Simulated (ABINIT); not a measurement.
**RbCl (Pm-3m): a self-consistent loop beyond G0W0, cycle by cycle**

Wanted: G0W0 and self-consistent gaps of RbCl (Pm-3m), with the cost of the cycles.

Program: ABINIT 10.8.3. Level of theory: LDA and many-body steps on it, plane waves. Results are calculated unless marked as measured.

Most raw output is cut from this account.

**1. Set-up**

It takes space group Pm-3m (No. 221, cubic). Conventional cell: a = 3.936 Å, b = 3.936 Å, c = 3.936 Å, α = 90.00°, β = 90.00°, γ = 90.00°. Nearest to Rb lie 8 Cl at 3.41 Å. Nearest to Cl lie 8 Rb at 3.41 Å. Farther neighbours and most contacts between anions are not listed.

The cell and positions are those that the Materials Project relaxed with its own functionals (PBE, PBE+U or r2SCAN), kept fixed. This is not the form that RbCl usually takes at ambient conditions.

**2. Empty states on the mesh, 2×2×2 mesh, 37 bands**

This step: ABINIT 10.8.3; DFT, LDA, plane waves, norm-conserving pseudopotentials.

The sums over transitions need many empty states on a uniform mesh; this step solves for them.

File run.abi:

```
acell 3*1.0 Angstrom
rprim 
  3.935970510000 0.000000000000 0.000000000000
  0.000000000000 3.935970510000 0.000000000000
  0.000000000000 0.000000000000 3.935970510000
ntypat 2
znucl 37 17
natom 2
typat 1 2
xred 
  0.000000000000 0.000000000000 0.000000000000
  0.500000000000 0.500000000000 0.500000000000
pp_dirpath "pseudos"
pseudos "Rb.upf, Cl.upf"
ecut 24
ngkpt 2 2 2
nshiftk 1
shiftk 0 0 0
kptopt 1
chksymbreak 0
iscf -2
irdden 1
istwfk *1
nband 37
nbdbuf 4
tolwfr 1e-09
nstep 60
prtvol 0
indata_prefix "in"
outdata_prefix "out"
tmpdata_prefix "tmp"
```

Started as:

```bash
OMP_NUM_THREADS=1 mpirun -n 4 abinit run.abi > log
```

The job ended after 4.2 s (4 MPI ranks of Arm Neoverse V1, shared host; peak memory 0.24 GiB).

This step gave:

- gap: 4.523 eV
- k of the valence top: 0.5, 0.5, 0
- k of the conduction bottom: 0, 0, 0
- least direct gap: 4.620 eV
- k points computed: 4
- lowest point of the top converged band, above the valence top: 27.69 eV

On this mesh the gap is 4.523 eV.

The density comes from a self-consistent run that is not shown.

**3. Screening, 2×2×2 mesh, 33 bands, screening to 87.1 eV**

The RPA dielectric matrix is built and inverted for each q.

This step: RPA screening on LDA, plane waves, norm-conserving pseudopotentials.

Edit run.abi of step 2 so:

```diff
@@ -20,10 +20,11 @@
 chksymbreak 0
-iscf -2
-irdden 1
 istwfk *1
-nband 37
-nbdbuf 4
-tolwfr 1e-09
-nstep 60
-prtvol 0
+occopt 1
+irdwfk 1
+optdriver 3
+nband 33
+ecuteps 3.2
+inclvkb 2
+awtr 1
+symchi 1
 indata_prefix "in"
```

Elapsed: 2.7 s, on 4 MPI ranks; peak memory 0.09 GiB.

This step gave:

| Quantity | Value |
| --- | --- |
| ε∞ with local fields, on this mesh, along the program's q direction | 3.130 |
| the same without local fields | 3.616 |
| plasma frequency | 19.02 eV |
| plane waves in the screening matrix | 93 |

Local fields lower ε∞ by 13 %. On a Γ-centred mesh this coarse the value itself is usually too large, while a short band sum pulls it down.

**4. G0W0**

The self-energy is evaluated for the states that the input lists, and the levels follow from it, in one-shot runs by the linearised quasiparticle equation.

This step: G0W0 on LDA, plane waves, norm-conserving pseudopotentials.

Edit run.abi of step 3 so:

```diff
@@ -23,8 +23,17 @@
 irdwfk 1
-optdriver 3
+optdriver 4
 nband 33
+gwcalctyp 0
+ecutsigx 24
+symsigma 1
+nkptgw 2
+kptgw 
+  0.5000000000 0.5000000000 0.0000000000
+  0.0000000000 0.0000000000 0.0000000000
+bdgw 
+  6 10
+  6 11
 ecuteps 3.2
-inclvkb 2
-awtr 1
-symchi 1
+irdscr 1
+ppmodel 1
 indata_prefix "in"
```

It took 2.7 s on 4 MPI ranks; peak memory 0.11 GiB.

This step gave:

- G0W0 gap on the points computed: 7.26 eV
- starting gap on the mesh: 4.523 eV
- k of the valence top: 0.5, 0.5, 0
- k of the conduction bottom: 0, 0, 0
- Z at the valence top: 0.806
- Z at the conduction bottom: 0.859
- least direct G0W0 gap on the computed points: 7.352 eV

The gap on the mesh goes from 4.52 eV to 7.26 eV, a correction of +2.74 eV.

**5. QSGW, cycle 1**

This step: QSGW on LDA, plane waves, norm-conserving pseudopotentials.

Edit run.abi of step 4 so:

```diff
@@ -25,12 +25,16 @@
 nband 33
-gwcalctyp 0
+gwcalctyp 28
 ecutsigx 24
-symsigma 1
-nkptgw 2
+symsigma 0
+nkptgw 4
 kptgw 
+  0.0000000000 0.0000000000 0.0000000000
+  0.5000000000 0.0000000000 0.0000000000
   0.5000000000 0.5000000000 0.0000000000
-  0.0000000000 0.0000000000 0.0000000000
+  0.5000000000 0.5000000000 0.5000000000
 bdgw 
-  6 10
-  6 11
+  1 14
+  1 14
+  1 14
+  1 14
 ecuteps 3.2
@@ -38,2 +42,3 @@
 ppmodel 1
+rhoqpmix 0.3
 indata_prefix "in"
```

The job ended after 4.3 s (4 MPI ranks; peak memory 0.55 GiB).

Numbers from this step:

| Quantity | Value |
| --- | --- |
| quasiparticle gap on the mesh | 7.799 eV |
| gap of the density functional on the mesh | 4.523 eV |
| k of the valence top | 0.5, 0.5, 0 |
| k of the conduction bottom | 0, 0, 0 |
| Z at the valence top | 1 |
| Z at the conduction bottom | 1 |
| least direct quasiparticle gap on the computed points | 7.882 eV |

Against G0W0 in ABINIT (2×2×2 mesh, 33 bands, screening to 87.1 eV, Godby-Needs plasmon pole), the gap moves by +0.539 eV.

**6. Screening, 2×2×2 mesh, 33 bands, screening to 87.1 eV**

This step: RPA screening on LDA, plane waves, norm-conserving pseudopotentials.

Edit run.abi of step 5 so:

```diff
@@ -23,22 +23,13 @@
 irdwfk 1
-optdriver 4
+optdriver 3
 nband 33
+ecuteps 3.2
+inclvkb 2
+awtr 1
+symchi 1
 gwcalctyp 28
-ecutsigx 24
-symsigma 0
-nkptgw 4
-kptgw 
-  0.0000000000 0.0000000000 0.0000000000
-  0.5000000000 0.0000000000 0.0000000000
-  0.5000000000 0.5000000000 0.0000000000
-  0.5000000000 0.5000000000 0.5000000000
-bdgw 
-  1 14
-  1 14
-  1 14
-  1 14
-ecuteps 3.2
-irdscr 1
-ppmodel 1
-rhoqpmix 0.3
+mbpt_sciss 3.569 eV
+nqptdm 1
+qptdm 
+  0 0 0
 indata_prefix "in"
```

It took 2.5 s on 4 MPI ranks; peak memory 0.09 GiB; 9.6 s of CPU time.

This step gave:

```
ε∞ with local fields, on this mesh, along the program's q direction : 2.525
the same without local fields                                       : 2.837
plasma frequency                                                    : 19.02 eV
plane waves in the screening matrix                                 : 93
```

This screening uses the functional's bands under a rigid shift, the mean opening of the cycle before.

**7. Screening, 2×2×2 mesh, 33 bands, screening to 87.1 eV**

This step: RPA screening on LDA from quasiparticle energies and orbitals, plane waves, norm-conserving pseudopotentials.

Edit run.abi of step 6 so:

```diff
@@ -29,7 +29,9 @@
 symchi 1
+irdqps 1
 gwcalctyp 28
-mbpt_sciss 3.569 eV
-nqptdm 1
+nqptdm 3
 qptdm 
-  0 0 0
+  0.5000000000 0.0000000000 0.0000000000
+  0.5000000000 0.5000000000 0.0000000000
+  0.5000000000 0.5000000000 0.5000000000
 indata_prefix "in"
```

File mrgscr.stdin:

```
2
merged
q0_SCR
out_SCR
1
```

Started as:

```bash
OMP_NUM_THREADS=1 mpirun -n 4 abinit run.abi > log; mrgscr < mrgscr.stdin
```

It took 2.5 s on 4 MPI ranks; peak memory 0.08 GiB; 9.5 s of CPU time.

Numbers from this step:

| Quantity | Value |
| --- | --- |
| plasma frequency | 19.02 eV |
| plane waves in the screening matrix | 93 |

This screening reads the quasiparticle levels of the cycle before.

**8. QSGW, cycle 2**

The corrected levels of the last cycle go back in.

This step: QSGW on LDA, plane waves, norm-conserving pseudopotentials.

Edit run.abi of step 7 so:

```diff
@@ -23,12 +23,10 @@
 irdwfk 1
-optdriver 3
+optdriver 4
 nband 33
-ecuteps 3.2
-inclvkb 2
-awtr 1
-symchi 1
-irdqps 1
 gwcalctyp 28
-nqptdm 3
-qptdm 
+ecutsigx 24
+symsigma 0
+nkptgw 4
+kptgw 
+  0.0000000000 0.0000000000 0.0000000000
   0.5000000000 0.0000000000 0.0000000000
@@ -36,2 +34,12 @@
   0.5000000000 0.5000000000 0.5000000000
+bdgw 
+  1 14
+  1 14
+  1 14
+  1 14
+ecuteps 3.2
+irdscr 1
+ppmodel 1
+irdqps 1
+rhoqpmix 0.3
 indata_prefix "in"
```

Started as:

```bash
OMP_NUM_THREADS=1 mpirun -n 4 abinit run.abi > log
```

It took 4.3 s on 4 MPI ranks; peak memory 0.55 GiB; 17 s of CPU time.

This step gave:

* quasiparticle gap on the mesh: 8.409 eV
* gap of the density functional on the mesh: 4.523 eV
* k of the valence top: 0.5, 0.5, 0
* k of the conduction bottom: 0, 0, 0
* least direct quasiparticle gap on the computed points: 8.492 eV

Against the cycle before, the gap moves by +0.610 eV.

**9. Screening, 2×2×2 mesh, 33 bands, screening to 87.1 eV**

This step: RPA screening on LDA, plane waves, norm-conserving pseudopotentials.

Edit run.abi of step 8 so:

```diff
@@ -23,23 +23,13 @@
 irdwfk 1
-optdriver 4
+optdriver 3
 nband 33
+ecuteps 3.2
+inclvkb 2
+awtr 1
+symchi 1
 gwcalctyp 28
-ecutsigx 24
-symsigma 0
-nkptgw 4
-kptgw 
-  0.0000000000 0.0000000000 0.0000000000
-  0.5000000000 0.0000000000 0.0000000000
-  0.5000000000 0.5000000000 0.0000000000
-  0.5000000000 0.5000000000 0.5000000000
-bdgw 
-  1 14
-  1 14
-  1 14
-  1 14
-ecuteps 3.2
-irdscr 1
-ppmodel 1
-irdqps 1
-rhoqpmix 0.3
+mbpt_sciss 4.148 eV
+nqptdm 1
+qptdm 
+  0 0 0
 indata_prefix "in"
```

Wall time 2.5 s (4 MPI ranks); peak memory 0.09 GiB.

This step gave:

| Property | Result |
| --- | --- |
| ε∞ with local fields, on this mesh, along the program's q direction | 2.462 |
| the same without local fields | 2.756 |
| plasma frequency | 19.02 eV |
| plane waves in the screening matrix | 93 |

This screening uses the functional's bands under a rigid shift, the mean opening of the cycle before.

**10. Screening, 2×2×2 mesh, 33 bands, screening to 87.1 eV**

This step: RPA screening on LDA from quasiparticle energies and orbitals, plane waves, norm-conserving pseudopotentials.

Edit run.abi of step 9 so:

```diff
@@ -29,7 +29,9 @@
 symchi 1
+irdqps 1
 gwcalctyp 28
-mbpt_sciss 4.148 eV
-nqptdm 1
+nqptdm 3
 qptdm 
-  0 0 0
+  0.5000000000 0.0000000000 0.0000000000
+  0.5000000000 0.5000000000 0.0000000000
+  0.5000000000 0.5000000000 0.5000000000
 indata_prefix "in"
```

mrgscr.stdin is that of step 7.

Started as:

```bash
OMP_NUM_THREADS=1 mpirun -n 4 abinit run.abi > log; mrgscr < mrgscr.stdin
```

Wall time 2.5 s (4 MPI ranks); peak memory 0.08 GiB.

Numbers from this step:

```yaml
plasma_frequency: 19.02 eV
plane_waves_in_the_screening_matrix: 93
```

This screening reads the quasiparticle levels of the cycle before.

**11. QSGW, cycle 3**

This step: QSGW on LDA, plane waves, norm-conserving pseudopotentials.

Edit run.abi of step 10 so:

```diff
@@ -23,12 +23,10 @@
 irdwfk 1
-optdriver 3
+optdriver 4
 nband 33
-ecuteps 3.2
-inclvkb 2
-awtr 1
-symchi 1
-irdqps 1
 gwcalctyp 28
-nqptdm 3
-qptdm 
+ecutsigx 24
+symsigma 0
+nkptgw 4
+kptgw 
+  0.0000000000 0.0000000000 0.0000000000
   0.5000000000 0.0000000000 0.0000000000
@@ -36,2 +34,12 @@
   0.5000000000 0.5000000000 0.5000000000
+bdgw 
+  1 14
+  1 14
+  1 14
+  1 14
+ecuteps 3.2
+irdscr 1
+ppmodel 1
+irdqps 1
+rhoqpmix 0.3
 indata_prefix "in"
```

Started as:

```bash
OMP_NUM_THREADS=1 mpirun -n 4 abinit run.abi > log
```

The job ended after 4.4 s (4 MPI ranks; peak memory 0.5 GiB).

This step gave:

| Property | Result |
| --- | --- |
| quasiparticle gap on the mesh | 8.501 eV |
| gap of the density functional on the mesh | 4.523 eV |
| k of the valence top | 0.5, 0.5, 0 |
| k of the conduction bottom | 0, 0, 0 |
| least direct quasiparticle gap on the computed points | 8.584 eV |

Against the cycle before, the gap moves by +0.092 eV.

**12. Screening, 2×2×2 mesh, 33 bands, screening to 87.1 eV**

This step: RPA screening on LDA, plane waves, norm-conserving pseudopotentials.

Edit run.abi of step 11 so:

```diff
@@ -23,23 +23,13 @@
 irdwfk 1
-optdriver 4
+optdriver 3
 nband 33
+ecuteps 3.2
+inclvkb 2
+awtr 1
+symchi 1
 gwcalctyp 28
-ecutsigx 24
-symsigma 0
-nkptgw 4
-kptgw 
-  0.0000000000 0.0000000000 0.0000000000
-  0.5000000000 0.0000000000 0.0000000000
-  0.5000000000 0.5000000000 0.0000000000
-  0.5000000000 0.5000000000 0.5000000000
-bdgw 
-  1 14
-  1 14
-  1 14
-  1 14
-ecuteps 3.2
-irdscr 1
-ppmodel 1
-irdqps 1
-rhoqpmix 0.3
+mbpt_sciss 4.224 eV
+nqptdm 1
+qptdm 
+  0 0 0
 indata_prefix "in"
```

Run time: 2.5 s. Hardware: 4 MPI ranks; peak memory 0.09 GiB; 9.8 s of CPU time.

Numbers from this step:

| Property | Result |
| --- | --- |
| ε∞ with local fields, on this mesh, along the program's q direction | 2.454 |
| the same without local fields | 2.746 |
| plasma frequency | 19.02 eV |
| plane waves in the screening matrix | 93 |

This screening uses the functional's bands under a rigid shift, the mean opening of the cycle before.

**13. Screening, 2×2×2 mesh, 33 bands, screening to 87.1 eV**

This step: RPA screening on LDA from quasiparticle energies and orbitals, plane waves, norm-conserving pseudopotentials.

Edit run.abi of step 12 so:

```diff
@@ -29,7 +29,9 @@
 symchi 1
+irdqps 1
 gwcalctyp 28
-mbpt_sciss 4.224 eV
-nqptdm 1
+nqptdm 3
 qptdm 
-  0 0 0
+  0.5000000000 0.0000000000 0.0000000000
+  0.5000000000 0.5000000000 0.0000000000
+  0.5000000000 0.5000000000 0.5000000000
 indata_prefix "in"
```

mrgscr.stdin is that of step 10.

Started as:

```bash
OMP_NUM_THREADS=1 mpirun -n 4 abinit run.abi > log; mrgscr < mrgscr.stdin
```

The job ended after 2.5 s (4 MPI ranks; peak memory 0.08 GiB; 9.5 s of CPU time).

Numbers from this step:

* plasma frequency: 19.02 eV
* plane waves in the screening matrix: 93

This screening reads the quasiparticle levels of the cycle before.

**14. QSGW, cycle 4**

This step: QSGW on LDA, plane waves, norm-conserving pseudopotentials.

Edit run.abi of step 13 so:

```diff
@@ -23,12 +23,10 @@
 irdwfk 1
-optdriver 3
+optdriver 4
 nband 33
-ecuteps 3.2
-inclvkb 2
-awtr 1
-symchi 1
-irdqps 1
 gwcalctyp 28
-nqptdm 3
-qptdm 
+ecutsigx 24
+symsigma 0
+nkptgw 4
+kptgw 
+  0.0000000000 0.0000000000 0.0000000000
   0.5000000000 0.0000000000 0.0000000000
@@ -36,2 +34,12 @@
   0.5000000000 0.5000000000 0.5000000000
+bdgw 
+  1 14
+  1 14
+  1 14
+  1 14
+ecuteps 3.2
+irdscr 1
+ppmodel 1
+irdqps 1
+rhoqpmix 0.3
 indata_prefix "in"
```

Started as:

```bash
OMP_NUM_THREADS=1 mpirun -n 4 abinit run.abi > log
```

Wall time 4.5 s (4 MPI ranks); peak memory 0.5 GiB.

This step gave:

```
quasiparticle gap on the mesh                         : 8.468 eV
gap of the density functional on the mesh             : 4.523 eV
k of the valence top                                  : 0.5, 0.5, 0
k of the conduction bottom                            : 0, 0, 0
least direct quasiparticle gap on the computed points : 8.5 eV
```

Against the cycle before, the gap moves by −0.033 eV.

**15. Screening, 2×2×2 mesh, 33 bands, screening to 87.1 eV**

This step: RPA screening on LDA, plane waves, norm-conserving pseudopotentials.

Edit run.abi of step 14 so:

```diff
@@ -23,23 +23,13 @@
 irdwfk 1
-optdriver 4
+optdriver 3
 nband 33
+ecuteps 3.2
+inclvkb 2
+awtr 1
+symchi 1
 gwcalctyp 28
-ecutsigx 24
-symsigma 0
-nkptgw 4
-kptgw 
-  0.0000000000 0.0000000000 0.0000000000
-  0.5000000000 0.0000000000 0.0000000000
-  0.5000000000 0.5000000000 0.0000000000
-  0.5000000000 0.5000000000 0.5000000000
-bdgw 
-  1 14
-  1 14
-  1 14
-  1 14
-ecuteps 3.2
-irdscr 1
-ppmodel 1
-irdqps 1
-rhoqpmix 0.3
+mbpt_sciss 4.153 eV
+nqptdm 1
+qptdm 
+  0 0 0
 indata_prefix "in"
```

Elapsed: 2.5 s, on 4 MPI ranks; peak memory 0.09 GiB; 9.6 s of CPU time.

Numbers from this step:

* ε∞ with local fields, on this mesh, along the program's q direction: 2.461
* the same without local fields: 2.756
* plasma frequency: 19.02 eV
* plane waves in the screening matrix: 93

This screening uses the functional's bands under a rigid shift, the mean opening of the cycle before.

**16. Screening, 2×2×2 mesh, 33 bands, screening to 87.1 eV**

This step: RPA screening on LDA from quasiparticle energies and orbitals, plane waves, norm-conserving pseudopotentials.

Edit run.abi of step 15 so:

```diff
@@ -29,7 +29,9 @@
 symchi 1
+irdqps 1
 gwcalctyp 28
-mbpt_sciss 4.153 eV
-nqptdm 1
+nqptdm 3
 qptdm 
-  0 0 0
+  0.5000000000 0.0000000000 0.0000000000
+  0.5000000000 0.5000000000 0.0000000000
+  0.5000000000 0.5000000000 0.5000000000
 indata_prefix "in"
```

mrgscr.stdin is that of step 13.

Started as:

```bash
OMP_NUM_THREADS=1 mpirun -n 4 abinit run.abi > log; mrgscr < mrgscr.stdin
```

The job ended after 2.5 s (4 MPI ranks; peak memory 0.08 GiB).

Numbers from this step:

| Item | Value |
| --- | --- |
| plasma frequency | 19.02 eV |
| plane waves in the screening matrix | 93 |

This screening reads the quasiparticle levels of the cycle before.

**17. QSGW, cycle 5**

This step: QSGW on LDA, plane waves, norm-conserving pseudopotentials.

Edit run.abi of step 16 so:

```diff
@@ -23,12 +23,10 @@
 irdwfk 1
-optdriver 3
+optdriver 4
 nband 33
-ecuteps 3.2
-inclvkb 2
-awtr 1
-symchi 1
-irdqps 1
 gwcalctyp 28
-nqptdm 3
-qptdm 
+ecutsigx 24
+symsigma 0
+nkptgw 4
+kptgw 
+  0.0000000000 0.0000000000 0.0000000000
   0.5000000000 0.0000000000 0.0000000000
@@ -36,2 +34,12 @@
   0.5000000000 0.5000000000 0.5000000000
+bdgw 
+  1 14
+  1 14
+  1 14
+  1 14
+ecuteps 3.2
+irdscr 1
+ppmodel 1
+irdqps 1
+rhoqpmix 0.3
 indata_prefix "in"
```

Started as:

```bash
OMP_NUM_THREADS=1 mpirun -n 4 abinit run.abi > log
```

Run time: 4.3 s. Hardware: 4 MPI ranks; peak memory 0.55 GiB; 17 s of CPU time.

Numbers from this step:

| Quantity | Value |
| --- | --- |
| quasiparticle gap on the mesh | 8.401 eV |
| gap of the density functional on the mesh | 4.523 eV |
| k of the valence top | 0.5, 0.5, 0 |
| k of the conduction bottom | 0, 0, 0 |
| least direct quasiparticle gap on the computed points | 8.483 eV |

Against the cycle before, the gap moves by −0.067 eV.

**18. Screening, 2×2×2 mesh, 33 bands, screening to 87.1 eV**

This step: RPA screening on LDA, plane waves, norm-conserving pseudopotentials.

Edit run.abi of step 17 so:

```diff
@@ -23,23 +23,13 @@
 irdwfk 1
-optdriver 4
+optdriver 3
 nband 33
+ecuteps 3.2
+inclvkb 2
+awtr 1
+symchi 1
 gwcalctyp 28
-ecutsigx 24
-symsigma 0
-nkptgw 4
-kptgw 
-  0.0000000000 0.0000000000 0.0000000000
-  0.5000000000 0.0000000000 0.0000000000
-  0.5000000000 0.5000000000 0.0000000000
-  0.5000000000 0.5000000000 0.5000000000
-bdgw 
-  1 14
-  1 14
-  1 14
-  1 14
-ecuteps 3.2
-irdscr 1
-ppmodel 1
-irdqps 1
-rhoqpmix 0.3
+mbpt_sciss 4.122 eV
+nqptdm 1
+qptdm 
+  0 0 0
 indata_prefix "in"
```

Wall time 2.5 s (4 MPI ranks); peak memory 0.09 GiB; 9.8 s of CPU time.

This step gave:

| Property | Result |
| --- | --- |
| ε∞ with local fields, on this mesh, along the program's q direction | 2.465 |
| the same without local fields | 2.760 |
| plasma frequency | 19.02 eV |
| plane waves in the screening matrix | 93 |

This screening uses the functional's bands under a rigid shift, the mean opening of the cycle before.

**19. Screening, 2×2×2 mesh, 33 bands, screening to 87.1 eV**

This step: RPA screening on LDA from quasiparticle energies and orbitals, plane waves, norm-conserving pseudopotentials.

Edit run.abi of step 18 so:

```diff
@@ -29,7 +29,9 @@
 symchi 1
+irdqps 1
 gwcalctyp 28
-mbpt_sciss 4.122 eV
-nqptdm 1
+nqptdm 3
 qptdm 
-  0 0 0
+  0.5000000000 0.0000000000 0.0000000000
+  0.5000000000 0.5000000000 0.0000000000
+  0.5000000000 0.5000000000 0.5000000000
 indata_prefix "in"
```

mrgscr.stdin is that of step 16.

Started as:

```bash
OMP_NUM_THREADS=1 mpirun -n 4 abinit run.abi > log; mrgscr < mrgscr.stdin
```

Run time: 2.5 s. Hardware: 4 MPI ranks; peak memory 0.08 GiB.

This step gave:

```yaml
plasma_frequency: 19.02 eV
plane_waves_in_the_screening_matrix: 93
```

This screening reads the quasiparticle levels of the cycle before.

(Part 1 of 2 ends here.)

[Paths, hosts, dates, memory and timing lines, banners, echoed tables and standing remarks are left out of the program output.]

[Logs are printed without paths, hosts, clocks, repeated set-up lines and the standing remarks that a program may print on its own settings, such as how far it seeks lower states.]

[Runs of the session that timed out or met a known fault of the program may be left out.]

[Hosts, paths, dates, database ids (printed as entryN), source tags and the programs' standing remarks are cut or masked in the printed files.]

[G0W0 gaps are taken among the corrected bands and points alone; a level outside them can change the order at an edge.]

[Where the unnamed code stands beside ABINIT at settings called matched, ABINIT's density can come from a denser mesh and the files from another edition; pairs whose starting gaps differed by over 0.03 eV were left out, so agreement reads better than it is.]
